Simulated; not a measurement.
# HgBr (Kuzminite, I4/mmm): from the cell to its phonons

How does HgBr (Kuzminite, I4/mmm) vibrate, and is this structure a minimum?

Calculated with an electronic-structure code; DFT PBEsol, scalar-relativistic, plane waves, PAW.

The experiments to compare with:

“In-depth Investigation of Hg2Br2 Crystal Growth and Evolution” (2019, pmc:6947549) quotes from earlier work for Hg2Br2, tetragonal (Hg2Br2 crystal, reference mode position): Raman mode (Eg, libration of linear molecules) 35.5 cm⁻¹ [peak position possibly quoted from literature; the paper's own spectra also show …]; Raman mode (Eg, zigzag deformation of molecules) 91 cm⁻¹ [peak position possibly quoted from literature; the paper's own spectra also show …]; Raman mode (A1g, Hg-Hg stretch) 136 cm⁻¹ [peak position possibly quoted from literature; the paper's own spectra also show …]; Raman mode (A1g, Br-Hg stretch) 221 cm⁻¹ [peak position possibly quoted from literature; the paper's own spectra also show …].

Report form: the programs' logs are mostly left out.

The database entry behind the starting cell is an old determination (1926), so it need not match the best structure at ambient conditions.

### Step 1. The structure

Symmetry: I4/mmm, No. 139, tetragonal system. Conventional cell: a = 4.660 Å, b = 4.660 Å, c = 11.120 Å, α = 90.00°, β = 90.00°, γ = 90.00°. Hg has 5 Br at 2.57 to 3.32 Å and 1 Hg at 2.58 Å nearest. Nearest to Br lie 5 Hg at 2.57 to 3.32 Å. Farther neighbours and most contacts between anions are not listed.

### Step 2. Bringing the structure to rest

Harmonic phonons are second derivatives at a point where the forces vanish, and they are wanted at zero stress, so atoms and cell are relaxed first.

The input, input.yaml:

```yaml
crystal:
  lattice:
    - [-2.33, 2.33, 5.56]
    - [2.33, -2.33, 5.56]
    - [2.33, 2.33, -5.56]
  atoms:
    - { symbol: Hg, position: [0.116, 0.116, 0.0] }
    - { symbol: Hg, position: [0.884, 0.884, 0.0] }
    - { symbol: Br, position: [0.347, 0.347, 0.0] }
    - { symbol: Br, position: [0.653, 0.653, 0.0] }
kpoints:
  mp_grid: { grid: [8, 8, 8] }
hamiltonian:
  xc: pbesol
scf:
  occupations: { method: gaussian, width: 0.02 }
output:
  forces: true
  stress: true
  eigenvalues: true
  write_density: true
  write_potential: true
  elf: true
  volumetric_format: npy
relax:
  adjacent_minimum: "off"
  f_tol: 0.005
  max_steps: 80
  cell: { stress_tol: 0.05 }
```

Launch:

```
$ dft run input.yaml --threads 4 --pin off --max-ram 14336MiB --backend cpu --events-out ev --progress --plain --runs-dir out
```

Elapsed: 16 s, on 4 threads of Arm Neoverse V2, shared host; peak memory 0.57 GiB; 60 s of CPU time.

Step by step:

| step | energy less that of the first step (eV) | largest force component (eV/Å) | pressure (GPa) | volume (Å³) |
| --- | --- | --- | --- | --- |
| 1 | 0.0000 | 0.1048 | -0.36 | 120.74 |
| 2 | -0.0005 | 0.1130 | 0.10 | 119.73 |
| 3 | -0.0039 | 0.0376 | 0.15 | 118.46 |
| 4 | -0.0041 | 0.0143 | 0.03 | 119.00 |
| 5 | -0.0042 | 0.0009 | 0.00 | 118.85 |
| 6* | -0.0039 | 0.0009 | 0.00 | 118.85 |

Relaxation steps marked * repeat the geometry before them on a plane-wave basis chosen anew for their cell, so energy and pressure can jump there.

The run keeps the 16 symmetry operations that it works with, so distortions that break them were not tested.

| conventional cell, symmetrised | before | after | change |
| --- | --- | --- | --- |
| a (Å) | 4.660 | 4.613 | -1.0 % |
| b (Å) | 4.660 | 4.613 | -1.0 % |
| c (Å) | 11.120 | 11.172 | +0.5 % |
| volume (Å³/atom) | 30.18 | 29.71 | -1.6 % |

The atoms that moved most (Å, as changes of fractional coordinates times the final cell):

| atom | dx | dy | dz | length |
| --- | --- | --- | --- | --- |
| Br4 | 0.000 | 0.000 | 0.023 | 0.023 |
| Br3 | 0.000 | 0.000 | -0.023 | 0.023 |
| Hg1 | 0.000 | 0.000 | -0.006 | 0.006 |
| Hg2 | 0.000 | 0.000 | 0.006 | 0.006 |

Numbers from this step:

```yaml
pressure: -1.39e-4 GPa
gap_on_the_k_mesh: 1.961 eV
volume_per_atom: 29.71 Å³
direct_gap_on_mesh: 2.640 eV
```

ELF in the ac plane of the conventional cell at fractional y = 0.000, with atoms of Hg and Br within 0.2 Å of it. It is the smooth field of the valence electrons, not physical close to the nuclei.

Values, 24 rows by 14 columns, each cell a mean:
```
0.34 0.34 0.32 0.29 0.20 0.07 0.01 0.01 0.03 0.13 0.25 0.30 0.33 0.34
0.53 0.47 0.40 0.32 0.22 0.08 0.02 0.01 0.04 0.15 0.28 0.36 0.44 0.51
0.71 0.55 0.47 0.35 0.23 0.08 0.02 0.02 0.04 0.15 0.29 0.42 0.50 0.63
0.58 0.50 0.42 0.31 0.18 0.06 0.02 0.02 0.03 0.11 0.25 0.37 0.47 0.54
0.33 0.31 0.25 0.19 0.10 0.03 0.01 0.01 0.02 0.06 0.14 0.22 0.28 0.32
0.49 0.46 0.38 0.25 0.11 0.03 0.01 0.01 0.02 0.06 0.18 0.32 0.43 0.48
0.69 0.76 0.75 0.61 0.33 0.09 0.02 0.01 0.04 0.20 0.48 0.69 0.77 0.71
0.11 0.44 0.85 0.81 0.58 0.18 0.03 0.02 0.07 0.37 0.72 0.86 0.70 0.21
0.06 0.39 0.86 0.84 0.61 0.19 0.03 0.02 0.07 0.39 0.76 0.88 0.71 0.15
0.62 0.77 0.85 0.74 0.44 0.11 0.02 0.02 0.04 0.24 0.62 0.82 0.84 0.69
0.69 0.65 0.57 0.39 0.16 0.04 0.01 0.01 0.02 0.08 0.27 0.49 0.62 0.67
0.17 0.16 0.11 0.06 0.03 0.01 0.01 0.01 0.01 0.02 0.04 0.09 0.14 0.17
0.34 0.31 0.24 0.14 0.05 0.02 0.01 0.01 0.01 0.03 0.09 0.19 0.28 0.34
0.77 0.77 0.72 0.55 0.25 0.06 0.02 0.01 0.03 0.13 0.41 0.65 0.75 0.77
0.39 0.68 0.87 0.80 0.52 0.14 0.03 0.02 0.06 0.31 0.69 0.86 0.81 0.48
0.01 0.31 0.85 0.85 0.62 0.20 0.03 0.02 0.08 0.41 0.77 0.88 0.65 0.07
0.31 0.58 0.83 0.76 0.51 0.15 0.02 0.01 0.06 0.32 0.66 0.82 0.78 0.41
0.73 0.71 0.63 0.47 0.24 0.06 0.01 0.01 0.03 0.13 0.35 0.57 0.69 0.72
0.35 0.33 0.27 0.19 0.09 0.03 0.01 0.01 0.02 0.05 0.14 0.23 0.31 0.34
0.42 0.38 0.31 0.23 0.12 0.04 0.02 0.01 0.02 0.08 0.18 0.27 0.35 0.41
0.66 0.53 0.46 0.34 0.20 0.07 0.02 0.02 0.03 0.13 0.27 0.40 0.50 0.60
0.67 0.54 0.46 0.35 0.23 0.08 0.02 0.02 0.04 0.15 0.29 0.41 0.49 0.60
0.45 0.42 0.36 0.30 0.21 0.08 0.02 0.01 0.04 0.14 0.27 0.33 0.39 0.43
0.33 0.33 0.32 0.28 0.19 0.07 0.01 0.01 0.03 0.12 0.24 0.31 0.32 0.33
```
Columns run along a (4.6 Å), rows up along c (11.2 Å), edges of the conventional cell, whose origin can differ from the input's. Atoms in or near the plane, at fractional coordinates: Hg at (0.00, 0.12), Hg at (0.00, 0.88), Br at (0.00, 0.34), Br at (0.00, 0.66).

Valence density in the ac plane of the conventional cell at fractional y = 0.000, with atoms of Hg and Br within 0.2 Å of it. It is the smooth field of the valence electrons, not physical close to the nuclei.

Values in e/Å³, 24 rows by 14 columns, each cell a mean:
```
 1  1  0  0  0  0  0  0  0  0  0  0  1  1
 8  5  2  0  0  0  0  0  0  0  0  1  3  7
16 10  3  1  0  0  0  0  0  0  0  1  6 13
10  6  2  0  0  0  0  0  0  0  0  1  4  8
 2  1  0  0  0  0  0  0  0  0  0  0  1  1
 1  0  0  0  0  0  0  0  0  0  0  0  0  1
 1  1  1  0  0  0  0  0  0  0  0  0  1  1
 1  1  1  0  0  0  0  0  0  0  0  1  1  1
 0  1  1  0  0  0  0  0  0  0  0  1  1  1
 1  1  1  0  0  0  0  0  0  0  0  0  1  1
 0  0  0  0  0  0  0  0  0  0  0  0  0  0
 0  0  0  0  0  0  0  0  0  0  0  0  0  0
 0  0  0  0  0  0  0  0  0  0  0  0  0  0
 1  1  0  0  0  0  0  0  0  0  0  0  0  1
 1  1  1  0  0  0  0  0  0  0  0  1  1  1
 0  1  1  0  0  0  0  0  0  0  0  1  1  0
 1  1  1  0  0  0  0  0  0  0  0  1  1  1
 1  1  0  0  0  0  0  0  0  0  0  0  1  1
 1  0  0  0  0  0  0  0  0  0  0  0  0  1
 4  2  1  0  0  0  0  0  0  0  0  0  1  3
13  8  3  1  0  0  0  0  0  0  0  1  5 11
14  9  3  1  0  0  0  0  0  0  0  1  5 12
 5  3  1  0  0  0  0  0  0  0  0  0  2  4
 1  1  0  0  0  0  0  0  0  0  0  0  0  1
```
Columns run along a (4.6 Å), rows up along c (11.2 Å), edges of the conventional cell, whose origin can differ from the input's. Atoms in or near the plane, at fractional coordinates: Hg at (0.00, 0.12), Hg at (0.00, 0.88), Br at (0.00, 0.34), Br at (0.00, 0.66).

Electrostatic potential energy in the ac plane of the conventional cell at fractional y = 0.000, with atoms of Hg and Br within 0.2 Å of it. With pseudopotentials it is smooth inside the atoms' cores, unlike the true potential.

Values in eV, 24 rows by 14 columns, each cell a mean:
```
-10  -4   4   9  10  11  12  12  12  11  10   7   0  -8
-38 -33 -14   4   9  11  12  12  11  10   7  -3 -25 -37
-37 -39 -28  -1   8  11  11  12  11  10   6 -13 -37 -38
-39 -37 -19   3   9  11  12  12  11  10   7  -6 -30 -39
-16  -9   2   8  10  11  12  12  12  11   9   6  -3 -14
  2   4   8  10  11  12  12  12  12  11  11   9   6   3
-29 -16   2   9  11  12  12  12  12  11  10   6  -6 -24
-62 -56 -20   5  10  12  12  12  12  11   9  -3 -42 -61
-62 -59 -24   5  10  11  12  12  12  11   8  -4 -46 -62
-39 -25  -1   8  11  12  12  12  12  11  10   5 -12 -34
  4   6   9  11  12  12  12  12  12  12  11  10   8   5
 10  11  11  12  12  12  12  12  12  12  12  12  11  11
  9  10  11  12  12  12  12  12  12  12  12  11  10  10
 -7   0   7  10  11  12  12  12  12  12  11   9   4  -4
-54 -42  -9   7  11  12  12  12  12  11   9   2 -26 -51
-62 -61 -27   4  10  11  12  12  12  11   8  -6 -50 -62
-57 -46 -12   7  11  12  12  12  12  11   9   1 -30 -54
-11  -3   6   9  11  12  12  12  12  12  10   8   2  -8
  0   3   7   9  11  12  12  12  12  11  10   8   5   1
-29 -21  -4   6  10  11  12  12  11  11   8   2 -13 -27
-38 -39 -25   1   8  11  12  12  11  10   6 -10 -35 -39
-38 -39 -25   0   8  11  12  12  11  10   6 -11 -35 -39
-31 -24  -6   6  10  11  12  12  11  11   8   2 -16 -29
 -1   2   7   9  11  11  12  12  12  11  10   8   5   0
```
Columns run along a (4.6 Å; values clipped at the 3rd and 97th percentile), rows up along c (11.2 Å), edges of the conventional cell, whose origin can differ from the input's. Atoms in or near the plane, at fractional coordinates: Hg at (0.00, 0.12), Hg at (0.00, 0.88), Br at (0.00, 0.34), Br at (0.00, 0.66).

In this step the volume went from 30.18 to 29.71 Å³/atom.

### Step 3. Relaxing to small forces for the phonons

Phonons need a cell at rest on their own settings, so the relaxation is repeated with tight tolerances on forces and stress, using the mesh and the filling of the phonon run that follows.

input.yaml, the sections that differ from step 2:

```yaml
crystal:
  lattice:
    - [-2.3062798005, 2.3062798005, 5.5862044188]
    - [2.3062798005, -2.3062798005, 5.5862044188]
    - [2.3062798005, 2.3062798005, -5.5862044188]
  atoms:
    - { symbol: Hg, position: [0.1154548206, 0.1154548206, 0.0] }
    - { symbol: Hg, position: [0.8845451794, 0.8845451794, 0.0] }
    - { symbol: Br, position: [0.344958588, 0.344958588, 0.0] }
    - { symbol: Br, position: [0.655041412, 0.655041412, 0.0] }
scf:
  occupations: { method: fixed }
relax:
  adjacent_minimum: "off"
  f_tol: 0.001
  max_steps: 60
  cell: { stress_tol: 0.01 }
# kpoints, hamiltonian, output: as in step 2
```

Elapsed: 14 s, on 4 threads; peak memory 0.57 GiB.

Little changed from the start: no atom moved by 0.005 Å and no cell edge by 0.1 %.

Numbers from this step:

| Item | Value |
| --- | --- |
| pressure | -3.92e-5 GPa |
| gap on the k-mesh | 1.958 eV |
| volume per atom | 29.70 Å³ |
| direct gap on mesh | 2.638 eV |

Electrostatic potential energy in the ac plane of the conventional cell at fractional y = 0.000, with atoms of Hg and Br within 0.2 Å of it. With pseudopotentials it is smooth inside the atoms' cores, unlike the true potential.

Ten even steps from '0' (-62 eV) to '9' (12 eV), each cell a mean:
```
67899999999987
33689999999743
33489999999633
33589999999743
67899999999976
88999999999998
46899999999975
00599999999720
00599999999720
35899999999963
89999999999999
99999999999999
99999999999999
78999999999987
12799999999841
00489999999710
02699999999841
67999999999987
88999999999998
45799999999864
33589999999633
33489999999633
45799999999864
88999999999998
```
Columns run along a (4.6 Å; values clipped at the 3rd and 97th percentile), rows up along c (11.2 Å), edges of the conventional cell, whose origin can differ from the input's. Atoms in or near the plane, at fractional coordinates: Hg at (0.00, 0.12), Hg at (0.00, 0.88), Br at (0.00, 0.34), Br at (0.00, 0.66).

Valence density in the ac plane of the conventional cell at fractional y = 0.000, with atoms of Hg and Br within 0.2 Å of it. It is the smooth field of the valence electrons, not physical close to the nuclei.

Ten steps, logarithmic in the rise over the least value, from '0' (0 e/Å³) to '9' (16 e/Å³), each cell a mean:
```
43210000001234
87521000001368
98631000002479
87521000001468
54210000000235
32210000000123
44310000001234
34421000001343
24421000002343
44320000001234
22100000000122
00000000000000
11000000000001
33210000000123
44321000001344
14421000002343
44321000001344
33210000001233
32210000000123
65310000001246
98631000001479
98631000002479
76420000001357
33210000000123
```
Columns run along a (4.6 Å), rows up along c (11.2 Å), edges of the conventional cell, whose origin can differ from the input's. Atoms in or near the plane, at fractional coordinates: Hg at (0.00, 0.12), Hg at (0.00, 0.88), Br at (0.00, 0.34), Br at (0.00, 0.66).

ELF in the ac plane of the conventional cell at fractional y = 0.000, with atoms of Hg and Br within 0.2 Å of it. It is the smooth field of the valence electrons, not physical close to the nuclei.

Ten even steps from '0' (0.01) to '9' (0.88), each cell a mean:
```
33332000012333
55432000013345
86532000013457
65431000012456
33221000001233
55421000002345
78863000025787
14996200048972
04996200048971
68984100026997
77641000002567
11100000000011
33210000000233
88862000014788
47995100037995
03997200048970
36985100037984
87752000013678
33320000001233
44321000001234
76532000013456
76532000013456
54432000012344
33332000012333
```
Columns run along a (4.6 Å), rows up along c (11.2 Å), edges of the conventional cell, whose origin can differ from the input's. Atoms in or near the plane, at fractional coordinates: Hg at (0.00, 0.12), Hg at (0.00, 0.88), Br at (0.00, 0.34), Br at (0.00, 0.66).

The largest force component left is 0.60 meV/Å and the pressure is 0.000 GPa, within the tolerances set. The cell now holds 29.70 Å³/atom.

### Step 4. Modes at Γ

The zone centre is the only wavevector solved here; it holds the modes that light can see, as far as symmetry allows. No field response is asked.

The input, input.yaml:

```yaml
crystal:
  lattice:
    - [-2.3055742883, 2.3055742883, 5.5873703075]
    - [2.3055742883, -2.3055742883, 5.5873703075]
    - [2.3055742883, 2.3055742883, -5.5873703075]
  atoms:
    - { symbol: Hg, position: [0.1154375966, 0.1154375966, 0.0] }
    - { symbol: Hg, position: [0.8845624034, 0.8845624034, 0.0] }
    - { symbol: Br, position: [0.3449344176, 0.3449344176, 0.0] }
    - { symbol: Br, position: [0.6550655824, 0.6550655824, 0.0] }
kpoints:
  mp_grid: { grid: [8, 8, 8] }
hamiltonian:
  xc: pbesol
scf:
  occupations: { method: fixed }
output:
  eigenvalues: true
phonons:
  method: dfpt
```

Wall time 45 s (4 threads); peak memory 1.3 GiB; 2.9 min of CPU time.

This step gave:

- sum-rule residual before enforcement: 6.01e-5 eV/Å²
- point group: 4/mmm
- highest optical mode at the zone centre (no LO-TO term): 208.3 cm⁻¹
- lowest optical zone-centre mode: 32.11 cm⁻¹

Without the LO-TO term. Patterns of degenerate modes are one choice out of their space. Modes at Γ, with each element's share of the kinetic energy:

| mode | frequency (cm⁻¹) | symmetry | Hg % | Br % |
| --- | --- | --- | --- | --- |
| 1 | 0.0 | acoustic | 72 | 28 |
| 2 | 0.0 | acoustic | 72 | 28 |
| 3 | 0.0 | acoustic | 72 | 28 |
| 4 | 32.1 | Eg | 97 | 3 |
| 5 | 32.1 | Eg | 97 | 3 |
| 6 | 41.1 | Eu | 28 | 72 |
| 7 | 41.1 | Eu | 28 | 72 |
| 8 | 86.9 | Eg | 3 | 97 |
| 9 | 86.9 | Eg | 3 | 97 |
| 10 | 124.3 | A1g | 32 | 68 |
| 11 | 156.8 | A2u | 28 | 72 |
| 12 | 208.3 | A1g | 68 | 32 |

Displacements in mode 4 (32.1 cm⁻¹), the largest set to 1:
```
Hg1  1.00 -0.01  0.00
Hg2 -1.00  0.01  0.00
Br3  0.26  0.00  0.00
Br4 -0.26  0.00  0.00
```

Displacements in mode 8 (86.9 cm⁻¹), the largest set to 1:
```
Hg1 -0.10  0.00  0.00
Hg2  0.10  0.00  0.00
Br3  1.00 -0.01  0.00
Br4 -1.00  0.01  0.00
```

Before it was imposed, the acoustic sum rule was missed by 6.0e-5 eV/Å². Small misses are needed for a sound result but don't prove that mesh and cutoff are converged. The lowest optical mode is real, 32.1 cm⁻¹.

### Step 5. What came out

```json
{
 "space group after relaxation (within 0.01 Å)": "I4/mmm",
 "volume per atom": "29.7 Å³",
 "gap on the k-mesh": "1.96 eV",
 "highest optical mode at the zone centre (no LO-TO term)": "208 cm⁻¹",
 "lowest optical zone-centre mode": "32.1 cm⁻¹",
 "imaginary modes at Γ (the only wavevector solved)": "none"
}
```

In words: The structure is stable against zone-centre distortions, since no mode there is imaginary; other wavevectors were not solved, so zone-boundary instabilities are untested. Without the field, the optical modes at Γ span 32 to 208 cm⁻¹. No dispersion was computed. The highest mode in this list at Γ, 208.3 cm⁻¹, has its largest share on Hg (68 % of the kinetic energy). Spin-orbit coupling is left out, which can matter for the heavy elements here. These are harmonic frequencies at zero temperature: anharmonic shifts, linewidths and thermal expansion are left out.

Computed beside measured:

| quantity | measured | PBEsol, PAW |
| --- | --- | --- |
| Raman mode, Eg, libration of linear … (cm⁻¹) | 35.5 | 32 (-9.5 %) |
| Raman mode, Eg, zigzag deformation of … (cm⁻¹) | 91 | 87 (-4.5 %) |
| Raman mode, A1g, Hg-Hg stretch (cm⁻¹) | 136 | 124 (-8.6 %) |
| Raman mode, A1g, Br-Hg stretch (cm⁻¹) | 221 | 208 (-5.8 %) |

Measured values from pmc:6947549 (2019).

How well it matches: Measured modes were matched to the nearest mode of that symmetry; at PBEsol, PAW, 4 of them have a partner, and the computed frequencies miss them by 7.1 % on average (mean signed -7.1 %), which is a clear miss. The grades are ours: good and fair within 3 and 7 % for the Raman mode. Zero-point motion and thermal expansion are not in the computed Raman mode.

[Logs are printed without paths, hosts, clocks, repeated set-up lines and the standing remarks that a program may print on its own settings, such as how far it seeks lower states.]

[Hosts, paths, dates, database ids (printed as entryN), source tags and the programs' standing remarks are cut or masked in the printed files.]
